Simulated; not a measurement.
# Monolayer Zn3In2S6: surface electronic structure, part 2 of 3

Wanted: the bands by layer, the work function or ionisation potential, and valence spectra of monolayer Zn3In2S6. Spin–orbit coupling is left out of the bands unless a step names it.

DFT, LDA, plane-wave PAW, default files, scalar-relativistic.

So far, work function, upper face (eV): step 3 (relaxing the atoms) 7.01.

## 4. Layer-resolved bands, DOS and potential (continued)

Peaks of A(k,E) at the labelled points: for each region the eleven nearest the zero at most, each over 6 % of that point's highest, and the highest may be left out; weight and spread sum the levels within three half widths or 0.3 eV, so near peaks share levels. Peaks of the spectral function, the first 40 of 123 rows:

| point | weight on | E (eV) | A (1/eV) | weight near the peak | rms spread of levels (eV) |
| --- | --- | --- | --- | --- | --- |
| K | total | -3.52 | 4.409 | 1 | 0 |
| K | total | -2.7 | 4.715 | 2 | 0.105 |
| K | total | -2.5 | 4.767 | 2 | 0.105 |
| K | total | -2.1 | 4.269 | 1 | 0 |
| K | total | -1.34 | 4.126 | 1 | 0 |
| K | total | -0.14 | 4.03 | 1 | 0 |
| K | total | 0.94 | 4.359 | 2 | 0.135 |
| K | total | 1.2 | 4.396 | 2 | 0.135 |
| K | total | 2.14 | 4.162 | 1 | 0 |
| K | total | 2.68 | 4.163 | 1 | 0 |
| K | total | 3.7 | 4.232 | 1 | 0 |
| K | top | -5.9 | 8.46 | 3.422 | 0.101 |
| K | top | -5.76 | 6.088 | 3.924 | 0.147 |
| K | top | -5.54 | 3.373 | 2.31 | 0.185 |
| K | top | -5.32 | 3.881 | 1.39 | 0.121 |
| K | top | -4.36 | 2.951 | 0.824 | 0.062 |
| K | top | -3.52 | 0.611 | 0.131 | 0 |
| K | top | -2.5 | 3.281 | 0.86 | 0.047 |
| K | top | -1.34 | 1.316 | 0.32 | 0 |
| K | top | -0.14 | 3.522 | 0.894 | 0 |
| K | middle | -4.2 | 1.554 | 0.849 | 0.11 |
| K | middle | -3.98 | 2.262 | 0.838 | 0.106 |
| K | middle | -3.52 | 1.661 | 0.39 | 0 |
| K | middle | -2.7 | 1.767 | 0.444 | 0.041 |
| K | middle | -2.08 | 1.942 | 0.483 | 0 |
| K | middle | -1.34 | 0.276 | 0.06 | 0 |
| K | middle | 1.2 | 0.383 | 0.114 | 0.113 |
| K | middle | 2.14 | 2.011 | 0.5 | 0 |
| K | middle | 2.68 | 0.684 | 0.158 | 0 |
| K | middle | 3.7 | 0.211 | 0.041 | 0 |
| K | middle | 4.22 | 0.702 | 0.373 | 0.094 |
| K | bottom | -5.48 | 1.098 | 0.272 | 0.046 |
| K | bottom | -5.1 | 1.037 | 0.325 | 0.087 |
| K | bottom | -4.16 | 3.225 | 0.895 | 0.063 |
| K | bottom | 0.94 | 2.927 | 1.249 | 0.134 |
| K | bottom | 1.2 | 2.447 | 1.249 | 0.134 |
| K | bottom | 2.14 | 0.759 | 0.174 | 0 |
| K | bottom | 2.68 | 1.317 | 0.319 | 0 |
| K | bottom | 3.7 | 0.77 | 0.168 | 0 |
| K | bottom | 4.22 | 2.725 | 0.764 | 0.071 |

The DOS has structure finer than the step of the table below, so its rows give means over 1 eV, whole bins alone (the curve runs from -18.7 to 4.28 eV). Peaks (eV: height): total -16.3: 21.1, -14.8: 27.2, -8.6: 18.4, -5.7: 20.5; S 3p -4.1: 8.79, -2.3: 6.13, -1.3: 6.58, -0.1: 7.57; Zn 3d -8.6: 15.7, -8.4: 16.5, -6.5: 15.0, -5.7: 15.7; S 3s -14.4: 3.15, -13.7: 2.70, -12.4: 4.32, -11.2: 3.98; In 5p 1.2: 1.02, 3.0: 2.39, 3.6: 2.22, 4.0: 2.05.

* holds the states left over by the projection beside any projected weight of its own. The DOS by E, zero at the Fermi level; means over each step; 7 of 9 lines; values in states/eV/cell:

| E (eV) | total | S 3p | Zn 3d | S 3s | In 5p | In 5s | Zn 4s |
| --- | --- | --- | --- | --- | --- | --- | --- |
| -18 | 0 | 0 | 0 | 0 | 0 | 0 | 0 |
| -17 | 3.28 | 0.0296 | 0.00148 | 0.372 | 0.0568 | 0.0127 | 0.00748 |
| -16 | 6.99 | 0.0485 | 0.00165 | 0.158 | 0.0103 | 0.0172 | 0.0113 |
| -15 | 11.4 | 0.0860 | 0.0236 | 1.34 | 0.171 | 0.135 | 0.110 |
| -14 | 3.26 | 0.0295 | 0.0372 | 2.08 | 0.435 | 0.171 | 0.0559 |
| -13 | 3.00 | 0.0331 | 0.0778 | 2.16 | 0.297 | 0.0268 | 0.251 |
| -12 | 2.61 | 0.0303 | 0.0869 | 2.01 | 0.102 | 0.0245 | 0.152 |
| -11 | 1.49 | 0.0115 | 0.0777 | 1.31 | 7.1e-5 | 2.8e-5 | 0.0841 |
| -10 | 0 | 0 | 0 | 0 | 0 | 0 | 0 |
| -9 | 5.25 | 0.546 | 4.48 | 0.0274 | 0.0455 | 0.113 | 0.0290 |
| -8 | 6.43 | 0.920 | 4.70 | 0.107 | 0.0898 | 0.505 | 0.0767 |
| -7 | 10.2 | 2.01 | 7.02 | 0.151 | 0.0862 | 0.496 | 0.350 |
| -6 | 14.7 | 2.48 | 11.0 | 0.225 | 0.352 | 0.248 | 0.286 |
| -5 | 5.87 | 3.53 | 1.12 | 0.175 | 0.598 | 0.103 | 0.248 |
| -4 | 8.01 | 6.20 | 0.453 | 0.210 | 0.537 | 0.0637 | 0.377 |
| -3 | 4.78 | 3.89 | 0.260 | 0.110 | 0.248 | 0.0290 | 0.108 |
| -2 | 5.10 | 4.43 | 0.238 | 0.0766 | 0.0994 | 0.0132 | 0.0701 |
| -1 | 3.33 | 2.87 | 0.221 | 0.0336 | 0.0216 | 0.0348 | 0.0309 |
| 0 | 3.72 | 2.70 | 0.116 | 0.129 | 0.152 | 0.429 | 0.0451 |
| 1 | 2.94 | 0.890 | 0.00689 | 0.179 | 0.653 | 0.614 | 0.209 |
| 2 | 3.11 | 0.894 | 0.00919 | 0.107 | 0.517 | 0.627 | 0.276 |
| 3 | 4.17 | 0.585 | 0.00666 | 0.264 | 1.37 | 0.0563 | 0.556 |

Sums over each group's atoms; a table of it gives point samples, which can step over narrow peaks. The DOS of the group by E, zero at the Fermi level; 7 of 16 lines; values in states/eV:

| E (eV) | other layers: Zn 3d | other layers: S 3p | layer 2: Zn 3d | layer 1: S 3p | layer 3: S 3p | other layers: S 3s | layer 1: S 3s |
| --- | --- | --- | --- | --- | --- | --- | --- |
| -18 | 0 | 0 | 0 | 0 | 0 | 0 | 0 |
| -17 | 1.2e-4 | 0.0189 | 0 | 0 | 0 | 0.367 | 0 |
| -16 | 4.7e-5 | 0.00688 | 0 | 0 | 0 | 0.00192 | 0 |
| -15 | 0.0130 | 0.133 | 0 | 0 | 2.1e-4 | 0.990 | 0 |
| -14 | 0.0223 | 0.0297 | 4.2e-5 | 2.7e-5 | 0.00115 | 1.75 | 8.3e-5 |
| -13 | 0.0563 | 0.0238 | 0.00296 | 0.00368 | 0.00442 | 1.04 | 0.0218 |
| -12 | 0.0268 | 0.0155 | 0.00474 | 5.6e-4 | 0.00141 | 0.636 | 0.0950 |
| -11 | 0.00176 | 5.1e-5 | 0.0689 | 0.00530 | 0.00392 | 9.8e-5 | 1.12 |
| -10 | 0 | 0 | 0 | 0 | 0 | 0 | 0 |
| -9 | 1.04 | 0.154 | 0 | 0 | 2.7e-5 | 0.00501 | 0 |
| -8 | 1.03 | 0.824 | 0 | 0 | 7.0e-5 | 0.0847 | 3.8e-6 |
| -7 | 7.39 | 1.78 | 0.0744 | 0.00691 | 0.782 | 0.155 | 0.00205 |
| -6 | 0.755 | 1.32 | 11.4 | 0.791 | 0.418 | 0.144 | 0.0111 |
| -5 | 0.254 | 2.64 | 0.138 | 0.0309 | 0.186 | 0.0871 | 0.00722 |
| -4 | 0.300 | 6.20 | 0.191 | 0.445 | 0.823 | 0.139 | 0.0628 |
| -3 | 0.151 | 1.87 | 0.0444 | 0.228 | 0.887 | 0.0311 | 0.0224 |
| -2 | 0.126 | 2.48 | 0.0719 | 0.689 | 0.805 | 0.0349 | 0.0208 |
| -1 | 0.0635 | 0.188 | 0.121 | 1.41 | 0.596 | 0.0110 | 0.00878 |
| 0 | 0.0239 | 0.492 | 0.189 | 3.64 | 0.785 | 0.118 | 0.00872 |
| 1 | 0.00456 | 0.586 | 4.5e-4 | 0.00642 | 0.0106 | 0.161 | 6.0e-5 |
| 2 | 0.0105 | 0.963 | 2.9e-4 | 0.00349 | 0.0153 | 0.0964 | 1.1e-4 |
| 3 | 0.00710 | 0.541 | 5.0e-4 | 0.0122 | 0.0614 | 0.354 | 0.00346 |
| 4 | 0.00476 | 0.523 | 0.00174 | 0.0553 | 0.136 | 0.205 | 0.0377 |

Simulated valence spectra by photon energy, shown to 13 eV, since a deeper line would dwarf them at some energies; the 100 % can be that line's tail at the edge; this run's widths, added to any smearing of the DOS itself: Gaussian 0.3 eV, Lorentzian 0.1 eV. The intensity by binding energy, zero at the Fermi level; values in % of the maximum within 13 eV:

| binding energy (eV) | 21.2 eV | 60 eV | 1486.7 eV | 5414.7 eV |
| --- | --- | --- | --- | --- |
| -1.0 | 1.01 | 0.132 | 0.156 | 0.248 |
| -0.5 | 3.00 | 0.348 | 0.348 | 0.531 |
| 0.0 | 72.5 | 7.74 | 6.54 | 9.55 |
| 0.5 | 37.1 | 4.22 | 3.65 | 5.41 |
| 1.0 | 52.1 | 5.57 | 5.79 | 7.61 |
| 1.5 | 57.0 | 5.23 | 7.61 | 11.0 |
| 2.0 | 39.4 | 3.51 | 6.34 | 11.6 |
| 2.5 | 43.4 | 3.80 | 7.60 | 14.9 |
| 3.0 | 23.4 | 2.03 | 5.18 | 11.8 |
| 3.5 | 25.0 | 2.84 | 6.97 | 18.1 |
| 4.0 | 29.1 | 4.03 | 9.07 | 25.8 |
| 4.5 | 22.5 | 3.80 | 8.04 | 22.7 |
| 5.0 | 11.1 | 4.89 | 7.94 | 16.6 |
| 5.5 | 52.2 | 56.2 | 58.4 | 53.5 |
| 6.0 | 90.9 | 87.6 | 90.0 | 70.1 |
| 6.5 | 35.9 | 16.2 | 57.3 | 55.9 |
| 7.0 | 26.1 | 6.72 | 37.0 | 46.9 |
| 7.5 | 3.09 | 0.874 | 4.30 | 14.9 |
| 8.0 | 1.33 | 0.392 | 4.32 | 12.9 |
| 8.5 | 2.91 | 0.270 | 16.9 | 30.8 |
| 9.0 | 0.741 | 0.188 | 3.19 | 5.98 |
| 9.5 | 0.257 | 0.157 | 0.602 | 1.35 |
| 10.0 | 0.189 | 0.166 | 0.520 | 1.46 |
| 10.5 | 0.159 | 0.301 | 0.841 | 2.87 |
| 11.0 | 0.495 | 5.11 | 12.0 | 44.8 |
| 11.5 | - | 7.42 | 18.3 | 70.7 |
| 12.0 | - | 1.11 | 7.82 | 37.5 |
| 12.5 | - | 1.18 | 19.2 | 96.9 |

Maxima picked by a test of local sharpness, so broad peaks and shoulders can be missing; peaks within 0.45 eV of a curve's cut are left out. Valence peaks, by row:

| photon energy (eV) | binding energy (eV) | height (% of the maximum within 13 eV) | main shell | its share (%) |
| --- | --- | --- | --- | --- |
| 21.2 | 6.7 | 36.57 | Zn 3d | 72.38 |
| 21.2 | 5.9 | 95.86 | Zn 3d | 76.37 |
| 21.2 | 4.2 | 31.71 | S 3p | 91.75 |
| 21.2 | 2.3 | 48.9 | S 3p | 96.99 |
| 21.2 | 1.3 | 73.22 | S 3p | 97.63 |
| 21.2 | 0.15 | 100 | S 3p | 98.79 |
| 60 | 11.25 | 10.78 | S 3s | 87.22 |
| 60 | 5.8 | 100 | Zn 3d | 98.46 |
| 60 | 4.25 | 4.635 | Zn 3d | 49.63 |
| 60 | 2.35 | 4.313 | S 3p | 69.71 |
| 60 | 1.25 | 7.045 | S 3p | 76.81 |
| 60 | 0.15 | 10.72 | S 3p | 86.81 |
| 1487 | 16.35 | 28.37 | In 4d | 98.49 |
| 1487 | 14.85 | 107.4 | In 4d | 98.15 |
| 1487 | 12.45 | 19.77 | S 3s | 80.32 |
| 1487 | 11.25 | 25.41 | S 3s | 92.07 |
| 1487 | 8.5 | 17.13 | Zn 3d | 94.71 |
| 1487 | 6.6 | 59.46 | Zn 3d | 95.74 |
| 1487 | 5.8 | 100 | Zn 3d | 96.25 |
| 1487 | 4.2 | 9.697 | S 3p | 37.88 |
| 1487 | 2.35 | 8.228 | S 3p | 62.72 |
| 1487 | 1.3 | 9.127 | S 3p | 69.89 |
| 1487 | 0.15 | 8.971 | S 3p | 79.07 |
| 5415 | 16.35 | 143.8 | In 4d | 97.09 |
| 5415 | 14.85 | 310.8 | In 4d | 93.74 |
| 5415 | 13.75 | 40.13 | S 3s | 67.52 |
| 5415 | 12.45 | 100 | S 3s | 86.83 |
| 5415 | 11.25 | 95.93 | S 3s | 94.88 |
| 5415 | 8.5 | 31.23 | Zn 3d | 75.9 |
| 5415 | 6.7 | 59.3 | Zn 3d | 72.43 |
| 5415 | 5.8 | 76.15 | Zn 3d | 77.39 |
| 5415 | 4.2 | 28.26 | Zn 4s | 33.95 |
| 5415 | 2.35 | 15.73 | S 3p | 48.37 |
| 5415 | 1.35 | 12.58 | S 3p | 65.55 |
| 5415 | 0.15 | 12.86 | S 3p | 61.76 |

From the Fermi level. The planar mean, electrostatic potential by z:

| z (Å) | planar mean, electrostatic potential (eV) |
| --- | --- |
| 0 | 5.19 |
| 1 | 4.17 |
| 2 | 3.88 |
| 3 | 3.88 |
| 4 | 3.88 |
| 5 | 3.87 |
| 6 | 3.67 |
| 7 | -0.475 |
| 8 | -9.97 |
| 9 | -9.00 |
| 10 | 0.528 |
| 11 | -6.46 |
| 12 | -8.45 |
| 13 | 1.77 |
| 14 | -4.16 |
| 15 | -5.62 |
| 16 | -7.66 |
| 17 | -4.50 |
| 18 | 3.38 |
| 19 | -6.65 |
| 20 | -5.37 |
| 21 | 3.95 |
| 22 | -7.60 |
| 23 | -2.24 |
| 24 | 6.48 |
| 25 | 7.00 |
| 26 | 7.02 |
| 27 | 7.02 |
| 28 | 7.02 |
| 29 | 6.99 |
| 30 | 6.01 |

The intensity has structure finer than the step of the table below, so its rows give means over 0.5 eV, whole bins alone (the curve runs from -18.7 to 1.38 eV). Peaks (eV: height): S K-beta -4.12: 99.8; S K-beta, E along x -4.12: 94.9, -2.23: 85.5; S K-beta, E along y -4.12: 94.9, -2.23: 85.5; S K-beta, E along z -4.12: 110, -0.12: 78.6; S L2,3 -16.73: 18.6, -14.43: 63.3, -12.43: 99.5, -11.22: 69.5.

Shapes are the site's partial DOS without matrix elements, which overweights lines from ligand s bands. Table of intensity by emission energy less the core level's binding energy, zero at the Fermi level; means over each step; values in % of the unpolarised maximum:

| emission energy less the core level's binding energy (eV) | S K-beta | S K-beta, E along x | S K-beta, E along y | S K-beta, E along z | S L2,3 | Zn L-alpha |
| --- | --- | --- | --- | --- | --- | --- |
| -18.0 | 0.349 | 0.336 | 0.336 | 0.373 | 0.178 | 0.314 |
| -17.5 | 0.469 | 0.427 | 0.427 | 0.552 | 0.498 | 0.349 |
| -17.0 | 0.859 | 0.710 | 0.710 | 1.16 | 10.0 | 0.399 |
| -16.5 | 1.41 | 1.35 | 1.35 | 1.53 | 12.9 | 0.462 |
| -16.0 | 1.14 | 1.18 | 1.18 | 1.06 | 2.29 | 0.520 |
| -15.5 | 1.21 | 1.20 | 1.20 | 1.22 | 17.5 | 0.632 |
| -15.0 | 1.71 | 1.79 | 1.79 | 1.57 | 30.1 | 0.845 |
| -14.5 | 1.44 | 1.46 | 1.46 | 1.40 | 56.0 | 1.12 |
| -14.0 | 1.19 | 1.18 | 1.18 | 1.19 | 50.2 | 1.20 |
| -13.5 | 1.17 | 1.14 | 1.14 | 1.24 | 51.1 | 1.41 |
| -13.0 | 1.31 | 1.15 | 1.15 | 1.62 | 51.8 | 1.87 |
| -12.5 | 1.50 | 1.26 | 1.26 | 1.98 | 87.7 | 2.42 |
| -12.0 | 1.45 | 1.29 | 1.29 | 1.76 | 40.5 | 2.52 |
| -11.5 | 1.47 | 1.38 | 1.38 | 1.65 | 48.3 | 3.01 |
| -11.0 | 1.62 | 1.58 | 1.58 | 1.70 | 33.6 | 3.56 |
| -10.5 | 1.89 | 1.90 | 1.90 | 1.88 | 1.41 | 4.43 |
| -10.0 | 2.56 | 2.59 | 2.59 | 2.49 | 0.446 | 7.00 |
| -9.5 | 4.25 | 4.33 | 4.33 | 4.08 | 0.288 | 14.6 |
| -9.0 | 10.2 | 10.4 | 10.4 | 9.73 | 0.633 | 43.0 |
| -8.5 | 17.2 | 17.7 | 17.7 | 16.3 | 2.30 | 78.0 |
| -8.0 | 19.7 | 20.3 | 20.3 | 18.5 | 2.54 | 50.5 |
| -7.5 | 27.4 | 27.0 | 27.0 | 28.1 | 3.88 | 38.3 |
| -7.0 | 35.6 | 38.5 | 38.5 | 29.8 | 4.08 | 71.5 |
| -6.5 | 36.9 | 38.9 | 38.9 | 32.8 | 4.79 | 97.4 |
| -6.0 | 45.5 | 45.4 | 45.4 | 45.8 | 5.32 | 98.3 |
| -5.5 | 56.4 | 54.2 | 54.2 | 60.8 | 6.60 | 69.5 |
| -5.0 | 64.6 | 67.2 | 67.2 | 59.2 | 4.04 | 28.6 |
| -4.5 | 84.9 | 85.2 | 85.2 | 84.2 | 5.15 | 14.7 |
| -4.0 | 96.8 | 93.4 | 93.4 | 104 | 5.85 | 10.2 |
| -3.5 | 81.6 | 83.7 | 83.7 | 77.6 | 4.22 | 7.54 |
| -3.0 | 71.5 | 75.2 | 75.2 | 64.2 | 2.69 | 5.72 |
| -2.5 | 77.3 | 82.2 | 82.2 | 67.4 | 2.89 | 4.93 |
| -2.0 | 73.6 | 82.4 | 82.4 | 56.0 | 1.98 | 4.26 |
| -1.5 | 67.6 | 71.4 | 71.4 | 59.9 | 1.05 | 3.96 |
| -1.0 | 50.0 | 50.5 | 50.5 | 48.8 | 0.797 | 3.26 |
| -0.5 | 38.0 | 29.2 | 29.2 | 54.5 | 1.18 | 2.39 |
| 0.0 | 33.6 | 16.4 | 16.4 | 65.3 | 1.46 | 1.86 |
| 0.5 | 12.8 | 7.26 | 7.26 | 22.7 | 0.0847 | 1.11 |
| 1.0 | 5.74 | 4.13 | 4.13 | 8.61 | 0.0294 | 0.792 |

Shapes are the site's partial DOS without matrix elements, which overweights lines from ligand s bands. Emission peaks, by row:

| line | energy (eV) | height (%) |
| --- | --- | --- |
| S K-beta | -6.85 | 36.99 |
| S K-beta | -4.1 | 100 |
| S K-beta | -2.35 | 79.2 |
| S K-beta | -0.2 | 41.24 |
| S K-beta, E along x | -6.9 | 40.32 |
| S K-beta, E along x | -4.1 | 95.04 |
| S K-beta, E along x | -2.3 | 85.63 |
| S K-beta, E along y | -6.9 | 40.32 |
| S K-beta, E along y | -4.1 | 95.04 |
| S K-beta, E along y | -2.3 | 85.63 |
| S K-beta, E along z | -8.5 | 16.98 |
| S K-beta, E along z | -7.4 | 29.68 |
| S K-beta, E along z | -5.5 | 62.63 |
| S K-beta, E along z | -4.1 | 109.9 |
| S K-beta, E along z | -2.55 | 68.96 |
| S K-beta, E along z | -1.35 | 64.5 |
| S K-beta, E along z | -0.15 | 79.16 |
| S L2,3 | -16.75 | 18.78 |
| S L2,3 | -15.25 | 27.51 |
| S L2,3 | -14.45 | 64.34 |
| S L2,3 | -13.75 | 57.85 |
| S L2,3 | -12.4 | 100 |
| S L2,3 | -11.25 | 70.95 |
| S L2,3 | -5.55 | 7.706 |
| S L2,3 | -4.15 | 6.471 |
| Zn L-alpha | -8.5 | 83.61 |
| Zn L-alpha | -6.5 | 98.78 |
| Zn L-alpha | -6 | 100 |

The run (SCF, states at listed k-points, fields at the nuclei and DOS, LDA, Zn3In2S6, 11 atoms, k-mesh 12×12×1, cutoff 420 eV) took 93 s on 2 threads of Arm Neoverse V2, shared host.

(Part 2 of 3 ends here.)

[Hosts, paths, dates, database ids (printed as entryN), source tags and the programs' standing remarks are cut or masked in the printed files.]

[Maps of the electrostatic potential energy from the program leave out the sawtooth potential of an applied field or a dipole correction, so their vacuum need not be flat; work functions include it.]
